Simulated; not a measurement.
**Magnetic state of Mn2P from several starts**

Aim: find out whether Mn2P carries moments, and which collinear order costs least.

Main program and level: unnamed code; PBE; plane-wave spin-polarised DFT, collinear, PAW, self-consistent single point; PAW set soft_1.

This is a report of a sequence of runs, with most program output left out.

## Step 1: Set-up

Symmetry: P-62m, No. 189, hexagonal system. Conventional cell: a = 6.074 Å, b = 6.074 Å, c = 3.454 Å, α = 90.00°, β = 90.00°, γ = 120.00°. Nearest to Mn lie 5 P at 2.46 to 2.53 Å and 2 Mn at 2.69 Å. Nearest to Mn lie 4 P at 2.30 to 2.32 Å and 4 Mn at 2.68 to 2.69 Å. Nearest to P lie 9 Mn at 2.32 to 2.46 Å. Nearest to P lie 9 Mn at 2.30 to 2.53 Å. Farther neighbours are not listed.

## Step 2: Order 1, typed as ferro ++++++

The first start has every moment pointing the same way.

Contents of input.yaml:

```yaml
crystal:
  lattice:
    - [6.074, 0.0, 0.0]
    - [-3.037, 5.2602383026, 0.0]
    - [0.0, 0.0, 3.454]
  atoms:
    - { symbol: Mn, position: [0.5943, 0.0, 0.5], spin: 3.5 }
    - { symbol: Mn, position: [0.4057, 0.4057, 0.5], spin: 3.5 }
    - { symbol: Mn, position: [0.0, 0.5943, 0.5], spin: 3.5 }
    - { symbol: Mn, position: [0.2546, 0.0, 0.0], spin: 3.5 }
    - { symbol: Mn, position: [0.7454, 0.7454, 0.0], spin: 3.5 }
    - { symbol: Mn, position: [0.0, 0.2546, 0.0], spin: 3.5 }
    - { symbol: P, position: [0.0, 0.0, 0.5] }
    - { symbol: P, position: [0.3333333333, 0.6666666667, 0.0] }
    - { symbol: P, position: [0.6666666667, 0.3333333333, 0.0] }
magnetization:
  spin_polarized: true
kpoints:
  mp_grid: { grid: [6, 6, 10] }
hamiltonian:
  xc: pbe
  pseudopotentials: { kind: paw, paw: { folder: soft_1 } }
scf:
  occupations: { method: fermi_dirac, width: 0.05 }
  lower_state_search: "off"
checkpoint:
  write: ground.run
  compress: false
  write_wavefunctions: false
  write_every: 100000
```

On the command line:

```sh
$ dft run input.yaml --threads 4 --pin off --max-ram 15360MiB --backend cpu --events-out ev --progress --plain --runs-dir out
```

It took 3.7 min on 4 threads of Arm Neoverse V2, shared host; peak memory 2.1 GiB; 15 min of CPU time.

Site moment by atom:

| atom | site moment (μB) |
| --- | --- |
| Mn1 | 2.82 |
| Mn2 | 2.82 |
| Mn3 | 2.82 |
| Mn4 | -0.07 |
| Mn5 | -0.07 |
| Mn6 | -0.07 |
| P7 | -0.01 |
| P8 | -0.04 |
| P9 | -0.04 |

The run ends ferromagnetic, with moments up to 2.82 μB; some typed moments fell under 0.15 μB.

## Step 3: Order 2, typed as antiferro ++−−−+

Opposed moments come next; the k mesh has the same density, so that energies compare.

input.yaml, the sections that differ from step 2:

```yaml
crystal:
  lattice:
    - [6.074, 0.0, 0.0]
    - [-3.037, 5.2602383026, 0.0]
    - [0.0, 0.0, 3.454]
  atoms:
    - { symbol: Mn, position: [0.5943, 0.0, 0.5], spin: 3.5 }
    - { symbol: Mn, position: [0.4057, 0.4057, 0.5], spin: 3.5 }
    - { symbol: Mn, position: [0.0, 0.5943, 0.5], spin: -3.5 }
    - { symbol: Mn, position: [0.2546, 0.0, 0.0], spin: -3.5 }
    - { symbol: Mn, position: [0.7454, 0.7454, 0.0], spin: -3.5 }
    - { symbol: Mn, position: [0.0, 0.2546, 0.0], spin: 3.5 }
    - { symbol: P, position: [0.0, 0.0, 0.5] }
    - { symbol: P, position: [0.3333333333, 0.6666666667, 0.0] }
    - { symbol: P, position: [0.6666666667, 0.3333333333, 0.0] }
# magnetization, kpoints, hamiltonian, scf, checkpoint: as in step 2
```

The job ended after 6.2 min (4 threads; peak memory 3.7 GiB; 24 min of CPU time).

Site moment by atom:

| atom | site moment (μB) |
| --- | --- |
| Mn1 | 2.75 |
| Mn2 | 2.75 |
| Mn3 | -2.89 |
| Mn4 | 1.01 |
| Mn5 | 1.01 |
| Mn6 | -1.21 |
| P7 | -0.02 |
| P8 | -0.03 |
| P9 | -0.03 |

The run ends ferrimagnetic, with moments up to 2.89 μB; some typed moments turned over, 12.5 meV an atom below the first run in free energy.

## Step 4: Run 3 (antiferro +++−−−)

A self-consistent run from these starting moments shows which magnetic state they lead to.

input.yaml, the sections that differ from step 3:

```yaml
crystal:
  lattice:
    - [6.074, 0.0, 0.0]
    - [-3.037, 5.2602383026, 0.0]
    - [0.0, 0.0, 3.454]
  atoms:
    - { symbol: Mn, position: [0.5943, 0.0, 0.5], spin: 3.5 }
    - { symbol: Mn, position: [0.4057, 0.4057, 0.5], spin: 3.5 }
    - { symbol: Mn, position: [0.0, 0.5943, 0.5], spin: 3.5 }
    - { symbol: Mn, position: [0.2546, 0.0, 0.0], spin: -3.5 }
    - { symbol: Mn, position: [0.7454, 0.7454, 0.0], spin: -3.5 }
    - { symbol: Mn, position: [0.0, 0.2546, 0.0], spin: -3.5 }
    - { symbol: P, position: [0.0, 0.0, 0.5] }
    - { symbol: P, position: [0.3333333333, 0.6666666667, 0.0] }
    - { symbol: P, position: [0.6666666667, 0.3333333333, 0.0] }
# magnetization, kpoints, hamiltonian, scf, checkpoint: as in step 3
```

The job ended after 42 s (4 threads; peak memory 0.76 GiB; 2.7 min of CPU time).

Site moment by atom:

| atom | site moment (μB) |
| --- | --- |
| Mn1 | 2.82 |
| Mn2 | 2.82 |
| Mn3 | 2.82 |
| Mn4 | -0.07 |
| Mn5 | -0.07 |
| Mn6 | -0.07 |
| P7 | -0.01 |
| P8 | -0.04 |
| P9 | -0.04 |

The run ends ferromagnetic, with moments up to 2.82 μB; some typed moments fell under 0.15 μB.

## Step 5: Order 4, typed as antiferro ++−+−−

input.yaml, as its differences from that of step 4:

```diff
@@ -8,4 +8,4 @@
     - { symbol: Mn, position: [0.4057, 0.4057, 0.5], spin: 3.5 }
-    - { symbol: Mn, position: [0.0, 0.5943, 0.5], spin: 3.5 }
-    - { symbol: Mn, position: [0.2546, 0.0, 0.0], spin: -3.5 }
+    - { symbol: Mn, position: [0.0, 0.5943, 0.5], spin: -3.5 }
+    - { symbol: Mn, position: [0.2546, 0.0, 0.0], spin: 3.5 }
     - { symbol: Mn, position: [0.7454, 0.7454, 0.0], spin: -3.5 }
```

Wall time 2.4 min (4 threads); peak memory 1.5 GiB; 9.5 min of CPU time.

The run ends ferrimagnetic, with moments up to 2.82 μB, 5.80 meV an atom below the first run in free energy.

## Step 6: Order 5, typed as ferri ++−++−

input.yaml, as its differences from that of step 5:

```diff
@@ -10,3 +10,3 @@
     - { symbol: Mn, position: [0.2546, 0.0, 0.0], spin: 3.5 }
-    - { symbol: Mn, position: [0.7454, 0.7454, 0.0], spin: -3.5 }
+    - { symbol: Mn, position: [0.7454, 0.7454, 0.0], spin: 3.5 }
     - { symbol: Mn, position: [0.0, 0.2546, 0.0], spin: -3.5 }
```

It took 66 s on 4 threads; peak memory 1.1 GiB; 4.2 min of CPU time.

The run ends ferrimagnetic, with moments up to 2.89 μB, 12.5 meV an atom below the first run in free energy.

## Step 7: Start 6: ferri ++++−−

input.yaml, as its differences from that of step 6:

```diff
@@ -8,5 +8,5 @@
     - { symbol: Mn, position: [0.4057, 0.4057, 0.5], spin: 3.5 }
-    - { symbol: Mn, position: [0.0, 0.5943, 0.5], spin: -3.5 }
+    - { symbol: Mn, position: [0.0, 0.5943, 0.5], spin: 3.5 }
     - { symbol: Mn, position: [0.2546, 0.0, 0.0], spin: 3.5 }
-    - { symbol: Mn, position: [0.7454, 0.7454, 0.0], spin: 3.5 }
+    - { symbol: Mn, position: [0.7454, 0.7454, 0.0], spin: -3.5 }
     - { symbol: Mn, position: [0.0, 0.2546, 0.0], spin: -3.5 }
```

Wall time 64 s (4 threads); peak memory 1.1 GiB.

The run ends ferrimagnetic, with moments up to 2.89 μB, 3.77 meV an atom below the first run in free energy.

## Step 8: The states side by side

Lowest of the starts tried; no proof of the ground state; «order kept» is no where a typed moment turned over or fell under 0.15 μB. Ranking, by row:

| typed order | final state | order kept | energy over the lowest (meV an atom) | energy (meV a magnetic atom) | largest moment (μB) | net moment (μB a cell) | atoms |
| --- | --- | --- | --- | --- | --- | --- | --- |
| antiferro ++---+ | ferrimagnetic | no | 0 | 0 | 2.892 | 3.458 | 9 |
| ferri ++-++- | ferrimagnetic | yes | 0 | 0 | 2.892 | 3.458 | 9 |
| antiferro ++-+-- | ferrimagnetic | yes | 6.716 | 10.07 | 2.823 | 2.124 | 9 |
| ferri ++++-- | ferrimagnetic | yes | 8.743 | 13.11 | 2.888 | 7.854 | 9 |
| ferro ++++++ | ferromagnetic | no | 12.52 | 18.77 | 2.815 | 8.389 | 9 |
| antiferro +++--- | ferromagnetic | no | 12.52 | 18.77 | 2.815 | 8.388 | 9 |

## Step 9: Results

```json
{
  "lowest state found": "ferrimagnetic (typed antiferro ++−−−+)",
  "largest site moment in that state": "2.89 μB",
  "net moment a cell in that state": "3.46 μB",
  "next state": "ferrimagnetic, 10.1 meV a magnetic atom higher"
}
```

**Reading.** Of the runs that finished, the ferrimagnetic state from the start «antiferro ++−−−+» lies lowest, with moments up to 2.89 μB, 10 meV a magnetic atom below the next, another ferrimagnetic state. 3 of 6 starts lost or turned typed moments, so their energies belong to the state reached, not the one typed. A coupling run on the lowest state with moments reads a negative rotation (-164 meV a cell at q = (0.00, 0.00, 0.00) of its cell, a point of a coarse mesh), so another order, collinear or not, may lie lower; for orders in the ranking the self-consistent energies outweigh this reading.

**Limits.** Only free energies at a smearing of 0.05 eV are compared; with states at the Fermi level the differences shift at zero width. Only 4 distinct collinear end states were compared; further patterns, canted and longer-period orders are not in the ranking. The cell is a database entry; whether it is the phase that this substance takes at low temperature was not checked, so the results belong to this structure alone. The program's own search for lower states was off in the run that this rests on.

[Logs and program files are shortened in this print: banners, set-up blocks, solver, clock and traceback lines can be left out without a mark of their own.]

[Logs are printed without paths, hosts, clocks, repeated set-up lines and the standing remarks that a program may print on its own settings, such as how far it seeks lower states.]

[Hosts, paths, dates, database ids (printed as entryN), source tags and the programs' standing remarks are cut or masked in the printed files.]

[Where a cell is said to come from a database of computed structures, the database is the Materials Project.]
